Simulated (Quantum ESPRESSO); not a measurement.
# LiLuO2 (R-3m): the O K absorption edge, part 3 of 4

What does one-electron theory with a core hole give for the O K edge of LiLuO2 (R-3m)?

Quantum ESPRESSO 7.5; X-ray absorption near-edge structure, plane-wave PAW LDA, one-electron final states by a Lanczos continued fraction.

So far. Step 2 (Ground state of the crystal): The mesh shows a gap of 4.70 eV, so the hole is first treated in a charged cell, without the excited electron. Step 3 (Spectrum without a core hole, O atom 2): Main maxima below 24 eV (height): 3.0 eV (1.96), 7.4 eV (2.23), 8.6 eV (2.37), 14.1 eV (0.50) and 22.0 eV (0.81). A K edge sees empty p states on the absorber.

## Step 8: Spectrum with FCH, O atom 2

The Lanczos recursion gives the spectrum without computing empty bands; each polarisation needs a run of its own on the full k mesh. xe0 is set between filled and empty states, and states below it are cut. The file of filecore holds the core orbital, taken from the hole-free data set.

Input file xspectra.in:

```
&input_xspectra
   calculation='xanes_dipole', edge='K'
   prefix='x', outdir='tmp', xiabs=2, xe0=8.9369
   xonly_plot=.false., x_save_file='xanes.sav'
   xniter=3000, xcheck_conv=20, xerror=0.005
   xcoordcrys=.false., xepsilon(1)=1, xepsilon(2)=0, xepsilon(3)=0
/
&plot
   xnepoint=413, xemin=-10, xemax=45, terminator=.true., cut_occ_states=.true.
   xgamma=0.4
/
&pseudos
   filecore='../O.wfc'
/
&cut_occ
   cut_desmooth=0.1, cut_stepl=0.05, cut_stepu=0.05, cut_ierror=1e-5
/
4 4 4 0 0 0
```

xspectra_1.in, as its differences from xspectra.in of step 8:

```diff
@@ -5,3 +5,3 @@
    xniter=3000, xcheck_conv=20, xerror=0.005
-   xcoordcrys=.false., xepsilon(1)=1, xepsilon(2)=0, xepsilon(3)=0
+   xcoordcrys=.false., xepsilon(1)=0, xepsilon(2)=0, xepsilon(3)=1
 /
```

Started as:

```bash
$ OMP_NUM_THREADS=1 mpirun --oversubscribe --bind-to none -np 4 xspectra.x -nk 4 -in xspectra.in > xspectra.out
```

The log of the run:

```text
     [... banner and references ...]
Reading input_file

     calculation: xanes_dipole

     xepsilon  [cartesian coordinates]:   1.000000   0.000000   0.000000

     xonly_plot: FALSE
        => complete calculation: Lanczos + spectrum plot

     filecore (core-wavefunction file): ../O.wfc

     main plot parameters:
        cut_occ_states: TRUE
        gamma_mode:  constant
        -> using xgamma [eV]:  0.40
        xemin [eV]: -10.00
        xemax [eV]:  45.00
        xnepoint:  413
        xe0 [eV]:   8.936900 (energy zero read in input file)

     WARNING: variable ef_r is obsolete

                      Reading SCF save directory: x.save

     tmp/x.save/

     Exchange-correlation= PZ
                           (   1   1   0   0   0   0   0)

     G-vector sticks info

                           Getting the Fermi energy

     From SCF save directory:
        ehomo [eV]:    6.7191 (highest occupied level)
        elumo [eV]:   11.1547 (lowest occupied level)
        ef    [eV]:    6.7191

     -> ef (in eV) will be written in x_save_file

                           Energy zero of the spectrum

     -> ef will NOT be used as energy zero of the spectrum
       (because xe0 read in input file)

     G-vector sticks info

     bravais-lattice index     =            0
     lattice parameter (alat)  =      11.8943  a.u.
     unit-cell volume          =    1260.9186 (a.u.)^3
     number of atoms/cell      =           16
     number of atomic types    =            4
     number of electrons       =       104.00
     number of Kohn-Sham states=           56
     kinetic-energy cutoff     =      50.0000  Ry
     charge density cutoff     =     380.0000  Ry
     Exchange-correlation= PZ
                           (   1   1   0   0   0   0   0)

     celldm(1)=  11.894320  celldm(2)=   0.000000  celldm(3)=   0.000000
     celldm(4)=   0.000000  celldm(5)=   0.000000  celldm(6)=   0.000000

     crystal axes: (cart. coord. in units of alat)
               a(1) = (   0.000000   0.600600   0.799549 )
               a(2) = (  -0.520135   0.300300  -0.799549 )
               a(3) = (  -0.520135  -0.300300   0.799549 )

     reciprocal axes: (cart. coord. in units 2 pi/alat)
               b(1) = ( -0.000000  1.110001  0.416901 )
               b(2) = ( -0.961289  0.555000 -0.416901 )
               b(3) = ( -0.961289 -0.555000  0.416901 )

     PseudoPot. #1 for Lu:     Pseudo is Projector augmented-wave + core cor, Zval = 11.0

     ../pp/O.lda-n-kjpaw-1sch.UPF
     Pseudo is Projector augmented-wave + core cor, Zval =  7.0
     Shape of augmentation charge: PSQ
     Using radial grid of 1095 points,  4 beta functions with:
                l(1) =   0
                l(2) =   0
                l(3) =   1
                l(4) =   1
     Q(r) pseudized with 0 coefficients

     ../pp/O.lda-n-kjpaw.UPF
     Pseudo is Projector augmented-wave + core cor, Zval =  6.0
     Shape of augmentation charge: PSQ
     Using radial grid of 1095 points,  4 beta functions with:
                l(1) =   0
                l(2) =   0
                l(3) =   1
                l(4) =   1
     Q(r) pseudized with 0 coefficients

     PseudoPot. #4 for Li:     Pseudo is Projector augmented-wave, Zval =  3.0

     atomic species   valence    mass     pseudopotential
     Lu               11.00     1.00000     Lu( 1.00)
     O0                7.00     1.00000     O ( 1.00)
     O                 6.00     1.00000     O ( 1.00)
     Li                3.00     1.00000     Li( 1.00)

      6 Sym. Ops. (no inversion) found

   Cartesian axes

     site n.     atom                  positions (alat units)
         1        Lu     tau(   1) = (  -0.5201351   0.3003001   0.3997747  )
         2        Lu     tau(   2) = (  -0.2600675   0.1501501  -0.3997747  )
         3        Lu     tau(   3) = (   0.0000000   0.3003001   0.3997747  )
         4        Lu     tau(   4) = (  -0.2600675  -0.1501501   0.3997747  )
         5        O0     tau(   5) = (  -0.5201351   0.3003001   1.0140998  )
[...]
k(    3) = (  -0.4806444  -0.2775002   0.2084507), wk =   0.0312500
        k(    4) = (  -0.7209666  -0.4162502   0.3126761), wk =   0.0312500
        k(    5) = (  -0.2403222   0.1387501  -0.1042254), wk =   0.0312500
[...]
k(   62) = (  -0.9612888   1.1100006   0.1042254), wk =   0.0312500
        k(   63) = (  -1.2016109   0.9712506   0.2084507), wk =   0.0312500
        k(   64) = (  -1.4419331   0.8325005   0.3126761), wk =   0.0312500

     Dense  grid:   157817 G-vectors     FFT dimensions: (  75,  75,  75)

     Smooth grid:    60211 G-vectors     FFT dimensions: (  54,  54,  54)

     The potential is recalculated from file :
     tmp/x.save/charge-density

     Starting wfcs are  104 atomic wfcs
     Checking if some PAW data can be deallocated...

               Reading core wavefunction file for the absorbing atom

     ../O.wfc successfully read

                              Attributing the PAW radii
                     for the absorbing atom [units: Bohr radius]

        PAW proj 1: r_paw(l= 0)= 1.95  (1.5*r_cut)
        PAW proj 2: r_paw(l= 0)= 1.95  (1.5*r_cut)
        PAW proj 3: r_paw(l= 1)= 2.03  (1.5*r_cut)
        PAW proj 4: r_paw(l= 1)= 2.03  (1.5*r_cut)

        NB: The calculation will not necessary use all these r_paw values.
            - For a edge in the electric-dipole approximation,
              only the r_paw(l=1) values are used.
            - For a K edge in the electric-quadrupole approximation,
              only the r_paw(l=2) values are used.

            - For a L2 or L3 edge in the electric-quadrupole approximation,

              all projectors (s, p and d) are used.

                          Starting XANES calculation
                     in the electric dipole approximation

     Method of calculation based on the Lanczos recursion algorithm
        - STEP 1: Construction of a kpoint-dependent Lanczos basis,
          in which the Hamiltonian is tridiagonal (each 'iter'
          corresponds to the calculation of one more Lanczos vector)
        - STEP 2: Calculation of the cross-section as a continued fraction
          averaged over the k-points.

     ... Begin STEP 1 ...

        Radial transition matrix element(s) used in the calculation of the
        initial vector of the Lanczos basis (|tilde{phi}_abs> normalized)
        | For PAW proj. (l=1) #1: radial matrix element =   0.161351071
        | For PAW proj. (l=1) #2: radial matrix element =   0.207521030

NB: the    16 k-point are not all listed below because npool=  4
        |-------------------------------------------------------------
        ! k-point #     1:  (-0.0000,  0.0000,  0.0000),  0.0312,   1
        |-------------------------------------------------------------
 okvan= T
        |   Norm of the initial Lanczos vector: 0.11105492E+00
        |   Estimated error at iter     20:   1.00523606
        |   Estimated error at iter     40:   0.49656605
        |   Estimated error at iter     60:   0.20848911
        |   Estimated error at iter     80:   0.08233192
        |   Estimated error at iter    100:   0.07916624
[...]
!   => CONVERGED at iter    360 with error=  0.00399854
        |-------------------------------------------------------------
        ! k-point #     2:  (-0.2403, -0.1388,  0.1042),  0.0312,   1
        |-------------------------------------------------------------
 okvan= T
        |   Norm of the initial Lanczos vector: 0.11107640E+00
[...]
!   => CONVERGED at iter    460 with error=  0.00343294
        |-------------------------------------------------------------
     [... 13 further k-points ...]
        ! k-point #    16:  (-1.4419,  0.0000,  0.0000),  0.0312,   1
        |-------------------------------------------------------------
 okvan= T
        |   Norm of the initial Lanczos vector: 0.11106824E+00
[...]
|   Estimated error at iter    320:   0.01612154
        |   Estimated error at iter    340:   0.00841882
        |   Estimated error at iter    360:   0.01652196
        !   => CONVERGED at iter    380 with error=  0.00377129

     Results of STEP 1 successfully written in x_save_file
     x_save_file name:
     ->  xanes.sav
     x_save_file version:  2

     ... End STEP 1 ...

     ... Begin STEP 2 ...

     The spectrum is calculated using the following parameters:
        xe0 [eV]:    8.9369
        the occupied states are elimintate from the spectrum
        xemin [eV]: -10.00
        xemax [eV]:  45.00
        xnepoint:  413
        constant broadening parameter [eV]:    0.400
        Core level energy [eV]:  -543.1
         (from electron binding energy of neutral atoms in X-ray data booklet)

     Cross-section successfully written in xanes.dat

     ... End STEP 2 ...

                                END JOB XSpectra
```

Elapsed: 71 s, on 4 MPI ranks of AMD EPYC 9R45, shared host; peak memory 0.23 GiB; 4.7 min of CPU time.

The O K spectrum, O atom 2, full core hole (charged cell) (energy from the lowest empty level; intensity scaled to a mean of 1 over the first 20 eV; the points at xe0, where the cut of filled states can leave a spike, are interpolated; polarised curves are means over the symmetry-equivalent atoms):

```tsv
E (eV)	isotropic	ε ⊥ c	ε ∥ c
-2.0	0.09	0.08	0.10
-1.5	0.12	0.11	0.13
-1.0	0.17	0.15	0.20
-0.5	0.28	0.24	0.36
0.0	0.59	0.46	0.85
0.5	1.29	1.08	1.72
1.0	1.61	1.50	1.85
1.5	1.65	1.72	1.50
2.0	1.78	1.89	1.55
2.5	2.17	2.36	1.80
3.0	2.01	2.10	1.83
3.5	1.35	1.41	1.24
4.0	1.04	1.03	1.07
4.5	0.98	0.99	0.98
5.0	1.06	1.11	0.97
5.5	1.39	1.52	1.12
6.0	2.04	2.36	1.40
6.5	2.27	2.47	1.87
7.0	2.35	2.22	2.61
7.5	1.79	1.79	1.78
8.0	1.37	1.42	1.27
8.5	1.44	1.40	1.53
9.0	1.23	1.14	1.41
9.5	1.10	1.05	1.20
10.0	0.80	0.79	0.82
10.5	0.60	0.55	0.70
11.0	0.49	0.39	0.69
11.5	0.47	0.34	0.72
12.0	0.39	0.32	0.54
12.5	0.34	0.31	0.40
13.0	0.33	0.33	0.34
13.5	0.35	0.35	0.35
14.0	0.41	0.44	0.34
14.5	0.42	0.48	0.32
15.0	0.40	0.46	0.30
15.5	0.39	0.41	0.34
16.0	0.42	0.42	0.42
16.5	0.45	0.43	0.49
17.0	0.40	0.39	0.43
17.5	0.40	0.43	0.35
18.0	0.47	0.53	0.35
18.5	0.60	0.71	0.39
19.0	0.64	0.73	0.46
19.5	0.64	0.71	0.50
20.0	0.72	0.77	0.63
20.5	0.84	0.87	0.79
21.0	1.04	1.05	1.03
21.5	1.09	1.06	1.15
22.0	1.02	1.02	1.03
22.5	0.97	0.94	1.04
23.0	1.05	0.99	1.16
23.5	1.17	1.10	1.32
24.0	1.23	1.21	1.26
24.5	1.21	1.32	0.98
25.0	1.40	1.61	0.99
25.5	1.69	2.00	1.07
26.0	1.41	1.51	1.19
26.5	1.02	0.87	1.32
27.0	0.80	0.63	1.12
27.5	0.71	0.57	0.98
28.0	0.73	0.54	1.10
28.5	0.66	0.54	0.91
29.0	0.52	0.47	0.62
29.5	0.50	0.47	0.55
30.0	0.52	0.47	0.62
30.5	0.49	0.42	0.62
31.0	0.42	0.38	0.51
31.5	0.39	0.38	0.42
32.0	0.39	0.40	0.38
```

Main maxima below 24 eV (height): 0.9 eV (1.62), 2.6 eV (2.22), 6.9 eV (2.38), 8.5 eV (1.44), 16.4 eV (0.46) and 21.4 eV (1.10). 

The hole costs E(hole) − E(ground) = 524.52 eV, and the lowest empty level of the hole cell lies at 11.15 eV, which puts the zero at 535.68 eV. One term is added: -8.83 eV, since the hole is spin-paired here and a spin-polarised one costs that much less in the free atom (computed apart). The photon energy is then 526.85 eV. The functional and the charged cell's background leave an error in such absolute values: in the free atom LDA prices this hole 4.1 eV below PBE (computed apart), and PBE is itself good to a few eV.

## Step 9: Another broadening

The final state's lifetime shortens with energy, so measured features broaden above the edge; the saved Lanczos coefficients are redrawn with a width that grows.

Input file xspectra_plot.in:

```
&input_xspectra
   calculation='xanes_dipole', edge='K'
   prefix='x', outdir='tmp', xiabs=2, xe0=8.9369
   xonly_plot=.true., x_save_file='xanes.sav'
   xniter=3000, xcheck_conv=20, xerror=0.005
   xcoordcrys=.false., xepsilon(1)=1, xepsilon(2)=0, xepsilon(3)=0
/
&plot
   xnepoint=413, xemin=-10, xemax=45, terminator=.true., cut_occ_states=.true.
   gamma_mode='variable', gamma_energy(1)=4, gamma_energy(2)=25, gamma_value(1)=0.3, gamma_value(2)=2.5
/
&pseudos
   filecore='../O.wfc'
/
&cut_occ
   cut_desmooth=0.1, cut_stepl=0.05, cut_stepu=0.05, cut_ierror=1e-5
/
4 4 4 0 0 0
```

Started as:

```bash
$ OMP_NUM_THREADS=1 xspectra.x -in xspectra_plot.in > xspectra_plot.out
```

The log of the run:

```text
     [... banner and references ...]
Reading input_file
     -------------------------------------------------------------------------

     calculation: xanes_dipole

     xonly_plot: TRUE
        => only the spectrum plot

     main plot parameters:
        cut_occ_states: TRUE
        gamma_mode:  variable
        -> first, constant up to point ( 4.00, 0.30) [eV]
        -> then, linear up to point (25.00, 2.50) [eV]
        -> finally, constant up to xemax
        xemin [eV]: -10.00
        xemax [eV]:  45.00
        xnepoint:  413
[...]
xemin [eV]: -10.00
        xemax [eV]:  45.00
        xnepoint:  413
        energy-dependent broadening parameter:
         -> first, constant up to point ( 4.00, 0.30) [eV]
         -> then, linear up to point (25.00, 2.50) [eV]
         -> finally, constant up to xemax
        Core level energy [eV]:  -543.1
         (from electron binding energy of neutral atoms in X-ray data booklet)

     Cross-section successfully written in xanes.dat

     -------------------------------------------------------------------------
                                END JOB XSpectra
     -------------------------------------------------------------------------
[key lines of the parts left out:]
Fermi level [eV]:   6.7191
```

Wall time 2.2 s (1 MPI rank); peak memory 0.05 GiB.

With a Lorentzian half width 0.3 eV up to 4 eV, rising linearly to 2.5 eV at 25 eV (counted from xe0, 2.2 eV below the zero used here), the maxima are 0.9 eV (1.72), 2.6 eV (2.19) and 6.6 eV (1.88).

## Step 10: Reference energy of the supercell

The cell and mesh change for the next run, so it gets a reference energy of its own.

Input file scf.in:

```
&control
   calculation='scf', prefix='x', pseudo_dir='../pp', outdir='tmp', tprnfor=.true.
/
&system
   ibrav=0, nat=8, ntyp=3, nbnd=30
   ecutwfc=50, ecutrho=380
   occupations='fixed'
/
&electrons
   conv_thr=8.0e-08, electron_maxstep=120
   mixing_beta=0.5
/
ATOMIC_SPECIES
Lu 1.0 Lu.lda-spdn-kjpaw.UPF
O 1.0 O.lda-n-kjpaw.UPF
Li 1.0 Li.lda-sl-kjpaw.UPF
CELL_PARAMETERS angstrom
  -1.63691783 2.83522485 0.00000000
  1.63691783 2.83522485 0.00000000
  0.00000000 -1.89014990 -10.06505295
ATOMIC_POSITIONS crystal
Lu   0.75000000 0.75000000 0.25000000
Lu   0.25000000 0.25000000 0.75000000
O    0.62194350 0.62194350 0.86583050
O    0.12194350 0.12194350 0.36583050
O    0.87805650 0.87805650 0.63416950
O    0.37805650 0.37805650 0.13416950
Li   0.00000000 0.00000000 0.00000000
Li   0.50000000 0.50000000 0.50000000
K_POINTS automatic
6 6 6 0 0 0
```

Started as:

```bash
$ OMP_NUM_THREADS=1 mpirun --oversubscribe --bind-to none -np 4 pw.x -nk 4 -in scf.in > scf.out
```

The log of the run:

```text
     [... banner and references ...]
[banner, memory and clock lines left out]
Found identity + (  0.5000  0.5000 -0.5000) symmetry
     This is a supercell, fractional translations are disabled
     using ibrav=0 with symmetry is DISCOURAGED, use correct ibrav instead

     G-vector sticks info

     bravais-lattice index     =            0
     lattice parameter (alat)  =       6.1867  a.u.
     unit-cell volume          =     630.4593 (a.u.)^3
     number of atoms/cell      =            8
     number of atomic types    =            3
[...]
iteration #  9     ecut=    50.00 Ry     beta= 0.50
     Davidson diagonalization with overlap
     c_bands:  1 eigenvalues not converged
     c_bands:  1 eigenvalues not converged
MPI_ABORT was invoked on rank 3 in communicator MPI_COMM_WORLD
  Proc: [[17047,1],3]
  Errorcode: 1

NOTE: invoking MPI_ABORT causes Open MPI to kill all MPI processes.
You may or may not see output from other processes, depending on
exactly when Open MPI kills them.

prterun has exited due to process rank 3 with PID 0 on node (host) calling
"abort". This may have caused other processes in the application to be
terminated by signals sent by prterun (as reported here).
[key lines of the parts left out:]
total energy              =   -1493.46656652 Ry
```

Wall time 22 s (4 MPI ranks); peak memory 0.16 GiB.

The run ended with an error.

The program stopped, so this step gives no result.

## Step 11: Supercell with FCH, O atom 2

A smaller cell brings the holes closer; here they are 3.3 Å apart.

Changed against the first core-hole run: supercell atoms from 16 to 8.

scf.in: that of step 10 with these lines changed.

```diff
@@ -4,5 +4,6 @@
 &system
-   ibrav=0, nat=8, ntyp=3, nbnd=30
+   ibrav=0, nat=8, ntyp=4, nbnd=30
    ecutwfc=50, ecutrho=380
    occupations='fixed'
+   tot_charge=1
 /
@@ -14,2 +15,3 @@
 Lu 1.0 Lu.lda-spdn-kjpaw.UPF
+O0 1.0 O.lda-n-kjpaw-1sch.UPF
 O 1.0 O.lda-n-kjpaw.UPF
@@ -23,3 +25,3 @@
 Lu   0.25000000 0.25000000 0.75000000
-O    0.62194350 0.62194350 0.86583050
+O0   0.62194350 0.62194350 0.86583050
 O    0.12194350 0.12194350 0.36583050
```

The log of the run:

```text
     [... banner and references ...]
[banner, memory and clock lines left out]
using ibrav=0 with symmetry is DISCOURAGED, use correct ibrav instead

     G-vector sticks info

     bravais-lattice index     =            0
     lattice parameter (alat)  =       6.1867  a.u.
     unit-cell volume          =     630.4593 (a.u.)^3
     number of atoms/cell      =            8
     number of atomic types    =            4
     number of electrons       =        52.00
[...]
Forces acting on atoms (cartesian axes, Ry/au):

     atom    1 type  1   force =     0.00000000    0.00000000   -0.03894686
     atom    2 type  1   force =     0.00000000    0.00000000    0.15429593
     atom    3 type  2   force =     0.00000000    0.00000000    0.00838942
[...]
atom    7 type  4   force =     0.00000000    0.00000000   -0.09830010
     atom    8 type  4   force =     0.00000000    0.00000000    0.05452582

     Total force =     0.250384     Total SCF correction =     0.000181

     XML data file, charge density, pseudopotentials, collected wavefunctions
[key lines of the parts left out:]
!    total energy              =   -1504.59743414 Ry
convergence has been achieved in  20 iterations
```

Elapsed: 38 s, on 4 MPI ranks; peak memory 0.18 GiB.

## Step 12: Spectrum with FCH, O atom 2

Changed against the first core-hole run: supercell atoms from 16 to 8.

xspectra.in: that of step 8 with these lines changed.

```diff
@@ -2,3 +2,3 @@
    calculation='xanes_dipole', edge='K'
-   prefix='x', outdir='tmp', xiabs=2, xe0=8.9369
+   prefix='x', outdir='tmp', xiabs=2, xe0=8.7791
    xonly_plot=.false., x_save_file='xanes.sav'
@@ -17,2 +17,2 @@
 /
-4 4 4 0 0 0
+8 8 8 0 0 0
```

Started as:

```bash
$ OMP_NUM_THREADS=1 mpirun --oversubscribe --bind-to none -np 4 xspectra.x -nk 4 -in xspectra.in > xspectra.out
```

The log of the run:

```text
     [... banner and references ...]
Reading input_file

     calculation: xanes_dipole

     xepsilon  [cartesian coordinates]:   1.000000   0.000000   0.000000

     xonly_plot: FALSE
        => complete calculation: Lanczos + spectrum plot

     filecore (core-wavefunction file): ../O.wfc

     main plot parameters:
        cut_occ_states: TRUE
        gamma_mode:  constant
        -> using xgamma [eV]:  0.40
        xemin [eV]: -10.00
        xemax [eV]:  45.00
        xnepoint:  413
        xe0 [eV]:   8.779100 (energy zero read in input file)

[...]
Results of STEP 1 successfully written in x_save_file
     x_save_file name:
     ->  xanes.sav
     x_save_file version:  2

     ... End STEP 1 ...

     ... Begin STEP 2 ...

     The spectrum is calculated using the following parameters:
        xe0 [eV]:    8.7791
        the occupied states are elimintate from the spectrum
        xemin [eV]: -10.00
        xemax [eV]:  45.00
        xnepoint:  413
        constant broadening parameter [eV]:    0.400
        Core level energy [eV]:  -543.1
         (from electron binding energy of neutral atoms in X-ray data booklet)

     Cross-section successfully written in xanes.dat

     ... End STEP 2 ...

                                END JOB XSpectra
```

It took 2 min on 4 MPI ranks; peak memory 0.14 GiB; 8 min of CPU time.

These settings depart from the first run's and aren't meant as converged.

Against the first run the r.m.s. difference is 20 %. The highest intensity below 16 eV goes from 6.9 eV (2.38) to 6.4 eV (2.78).

```tsv
E (eV)	first run	this run
-2.0	0.09	0.10
-0.5	0.28	0.45
1.0	1.61	1.34
2.5	2.17	2.09
4.0	1.04	0.78
5.5	1.39	1.46
7.0	2.35	2.02
8.5	1.44	1.39
10.0	0.80	1.15
11.5	0.47	0.72
13.0	0.33	0.43
14.5	0.42	0.39
16.0	0.42	0.32
17.5	0.40	0.42
19.0	0.64	0.53
20.5	0.84	0.72
22.0	1.02	1.13
23.5	1.17	1.34
25.0	1.40	1.60
26.5	1.02	0.95
28.0	0.73	0.61
29.5	0.50	0.53
31.0	0.42	0.50
```

(Continued in part 4 of 4.)

[Banner, clock and machine lines of the logs are left out without a mark of their own.]

[Logs are printed without paths, hosts, clocks, repeated set-up lines and the standing remarks that a program may print on its own settings, such as how far it seeks lower states.]

[Hosts, paths, dates, database ids (printed as entryN), source tags and the programs' standing remarks are cut or masked in the printed files.]

[Lists of maxima count a maximum above −3 eV only where it reaches 4 % of the highest in the window and stands out from its surroundings by 2 % of it (1.5 % where it reaches 55 %); shoulders and weaker maxima are passed over, and of the rest the first, up to two pre-edge ones and the few strongest are named.]
